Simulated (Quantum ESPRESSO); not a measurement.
# Collinear magnetic orders of Nd2SO2 with Quantum ESPRESSO, part 2 of 2

Wanted: the moments of Nd2SO2 and the energy of each order that was tried.

Quantum ESPRESSO 7.5; PBE with U = 6 eV on Nd f (atomic projectors); plane waves with SSSP 1.3 efficiency PBE potentials, no spin-orbit coupling.

So far: The structure; Start 1: ferro ++.

### Step 3. Run 2 (antiferro +−)

File pw.in:

```
&CONTROL
  calculation = 'scf'
  prefix = 'pwscf'
  outdir = './tmp'
  pseudo_dir = './pseudo'
  disk_io = 'nowf'
/
&SYSTEM
  ibrav = 0
  nat = 5
  ntyp = 4
  ecutwfc = 55
  ecutrho = 440
  nbnd = 32
  occupations = 'smearing'
  smearing = 'fd'
  degauss = 0.00734986
  nspin = 2
  starting_magnetization(1) = 0.2143
  starting_magnetization(2) = -0.2143
  starting_magnetization(3) = 0
  starting_magnetization(4) = 0
/
&ELECTRONS
  conv_thr = 1d-08
  electron_maxstep = 150
  mixing_beta = 0.3
  diagonalization = 'paro'
/
ATOMIC_SPECIES
Nd1   144.2420 Nd.paw.z_14.atompaw.wentzcovitch.v1.2.upf
Nd2   144.2420 Nd.paw.z_14.atompaw.wentzcovitch.v1.2.upf
S      32.0600 s_pbe_v1.4.uspp.F.UPF
O      15.9990 O.pbe-n-kjpaw_psl.0.1.UPF
CELL_PARAMETERS bohr
   7.4568592878    0.0000000000    0.0000000000
  -3.7284296439    6.4578295756    0.0000000000
   0.0000000000    0.0000000000   12.8312403862
ATOMIC_POSITIONS crystal
Nd1     0.3333333333    0.6666666667    0.2900000000
Nd2     0.6666666667    0.3333333333    0.7100000000
S       0.0000000000    0.0000000000    0.0000000000
O       0.3333333333    0.6666666667    0.6400000000
O       0.6666666667    0.3333333333    0.3600000000
K_POINTS automatic
4 4 2 0 0 0
HUBBARD {atomic}
U Nd1-4f 6.0000
U Nd2-4f 6.0000
```

The run is started by

```bash
$ OMP_NUM_THREADS=1 mpirun -n 2 pw.x -nk 2 -in pw.in > pw.out
```

The log of the run:

```text
     [... lines left out ...]
Program PWSCF v.7.5 starts
     [... lines left out ...]
     number of atoms/cell      =            5
     [... lines left out ...]
     number of electrons       =        46.00
     number of Kohn-Sham states=           32
     kinetic-energy cutoff     =      55.0000  Ry
     charge density cutoff     =     440.0000  Ry
     scf convergence threshold =      1.0E-08
     [... lines left out ...]
      6 Sym. Ops. (no inversion) found
     [... lines left out ...]
     number of k points=     8  Fermi-Dirac smearing, width (Ry)=  0.0073
     [... lines left out ...]
     iteration #150     ecut=    55.00 Ry     beta= 0.30
     [... lines left out ...]
     estimated scf accuracy    <       0.00192352 Ry
     total magnetization       =     0.33 Bohr mag/cell
     absolute magnetization    =     6.34 Bohr mag/cell
     [... lines left out ...]
     convergence NOT achieved after 150 iterations: stopping
[key lines of the parts left out:]
total energy              =   -1182.57676263 Ry
```

Run time: 30 min. Hardware: 2 MPI ranks of Arm Neoverse V1, shared host; peak memory 1.2 GiB.

Residual by cycle:

cycle, log10 residual and a bar from the least value:
```
        1        1.4 ##############################
       15        0.5 #####################
       28        0.6 ######################
       42        0.5 #####################
       55        1.0 ##########################
       69       -0.7 ##########
       82       -1.6 #
       96       -1.6 #
      109       -1.7 
      123       -1.7 
      136       -1.6 #
      150       -1.6 #
```

No converged result was reached; the numbers in the log don't describe the system.

After 150 cycles the residual stands at 0.026, against 0.11 at cycle 76 and a least value of 0.0025. The cap of 150 cycles in the input ended the loop.

### Step 4. Run 3 (no spin polarisation)

File pw.in:

```
&CONTROL
  calculation = 'scf'
  prefix = 'pwscf'
  outdir = './tmp'
  pseudo_dir = './pseudo'
  disk_io = 'nowf'
/
&SYSTEM
  ibrav = 0
  nat = 5
  ntyp = 3
  ecutwfc = 55
  ecutrho = 440
  nbnd = 32
  occupations = 'smearing'
  smearing = 'fd'
  degauss = 0.00734986
/
&ELECTRONS
  conv_thr = 1d-08
  electron_maxstep = 150
  mixing_beta = 0.3
  diagonalization = 'paro'
/
ATOMIC_SPECIES
Nd    144.2420 Nd.paw.z_14.atompaw.wentzcovitch.v1.2.upf
S      32.0600 s_pbe_v1.4.uspp.F.UPF
O      15.9990 O.pbe-n-kjpaw_psl.0.1.UPF
CELL_PARAMETERS bohr
   7.4568592878    0.0000000000    0.0000000000
  -3.7284296439    6.4578295756    0.0000000000
   0.0000000000    0.0000000000   12.8312403862
ATOMIC_POSITIONS crystal
Nd      0.3333333333    0.6666666667    0.2900000000
Nd      0.6666666667    0.3333333333    0.7100000000
S       0.0000000000    0.0000000000    0.0000000000
O       0.3333333333    0.6666666667    0.6400000000
O       0.6666666667    0.3333333333    0.3600000000
K_POINTS automatic
4 4 2 0 0 0
HUBBARD {atomic}
U Nd-4f 6.0000
```

The log of the run:

```text
     [... lines left out ...]
Program PWSCF v.7.5 starts
     [... lines left out ...]
     number of atoms/cell      =            5
     [... lines left out ...]
     number of electrons       =        46.00
     number of Kohn-Sham states=           32
     kinetic-energy cutoff     =      55.0000  Ry
     charge density cutoff     =     440.0000  Ry
     scf convergence threshold =      1.0E-08
     [... lines left out ...]
     12 Sym. Ops., with inversion, found
     [... lines left out ...]
     number of k points=     8  Fermi-Dirac smearing, width (Ry)=  0.0073
     [... lines left out ...]
     iteration # 35     ecut=    55.00 Ry     beta= 0.30
     [... lines left out ...]
     Tr[ns(  1)] =   3.29793
     [... lines left out ...]
     Tr[ns(  2)] =   3.29793
     [... lines left out ...]
     the Fermi energy is    11.2640 ev
!    total energy              =   -1182.03708432 Ry
     estimated scf accuracy    <          6.3E-09 Ry
     smearing contrib. (-TS)   =      -0.04472693 Ry
     [... lines left out ...]
     convergence has been achieved in  35 iterations
```

The job ended after 3.8 min (2 MPI ranks; peak memory 1.1 GiB).

This step gave:

| Quantity | Value |
| --- | --- |
| smearing term TS | 0.6085 eV |
| final state | non-magnetic (no spin polarisation) |

### Step 5. Energies of the orders

An order is kept where moments of 0.15 μB or more survive with the typed signs; meshes match where a doubled cell samples the same k points as the first cell.

Orders:

```
               start    final state  typed order kept  energy over the lowest (meV a seeded atom)  largest site moment (μB)  net moment (μB a cell of the first run)  mesh matched  CPU time (s)
            ferro ++  ferromagnetic               yes                                           0                     2.978                                    6.001           yes          1084
no spin polarisation   non-magnetic                 -                                        4459                         0                                        0           yes         458.6
```

### Step 6. Occupations of the corrected shells in the lowest state

Occupations of the Hubbard shells:

```
block  type  shell  spin  electrons                         occupation numbers
    1    Nd     4f    up      3.208  0.011 0.011 0.021 0.584 0.584 0.998 0.999
    1    Nd     4f  down     0.0779  0.009 0.009 0.009 0.009 0.011 0.011 0.021
    2    Nd     4f    up      3.208  0.011 0.011 0.021 0.584 0.584 0.998 0.999
    2    Nd     4f  down     0.0779  0.009 0.009 0.009 0.009 0.011 0.011 0.021
```

### Step 7. Results

```
state of the parallel start              : ferromagnetic (from ferro ++)
largest site moment                      : 2.98 μB
state without moments (under the same U) : 4459 meV a seeded atom higher
```

What this shows: Under a U the spinless run pays the Hubbard penalty of a partly filled shell, so its energy overstates what forming the moments gains. No opposed start converged, so the orders are not ranked. Open 4f shells have many stationary orbital fillings, so the state need not be the lowest, and spin-only moments miss the orbital part. Energies are free energies at an electronic temperature of 1160 K, which lowers moments and differences where the moments are itinerant. Degenerate orbitals of a corrected shell are partly filled. Whether a state of lower symmetry lies under this one was not tested; under a U it often does.

[Logs and program files are shortened in this print: banners, set-up blocks, solver, clock and traceback lines can be left out without a mark of their own.]

[Logs are printed without paths, hosts, clocks, repeated set-up lines and the standing remarks that a program may print on its own settings, such as how far it seeks lower states.]

[Hosts, paths, dates, database ids (printed as entryN), source tags and the programs' standing remarks are cut or masked in the printed files.]

[Where a cell is said to come from a database of computed structures, the database is the Materials Project.]
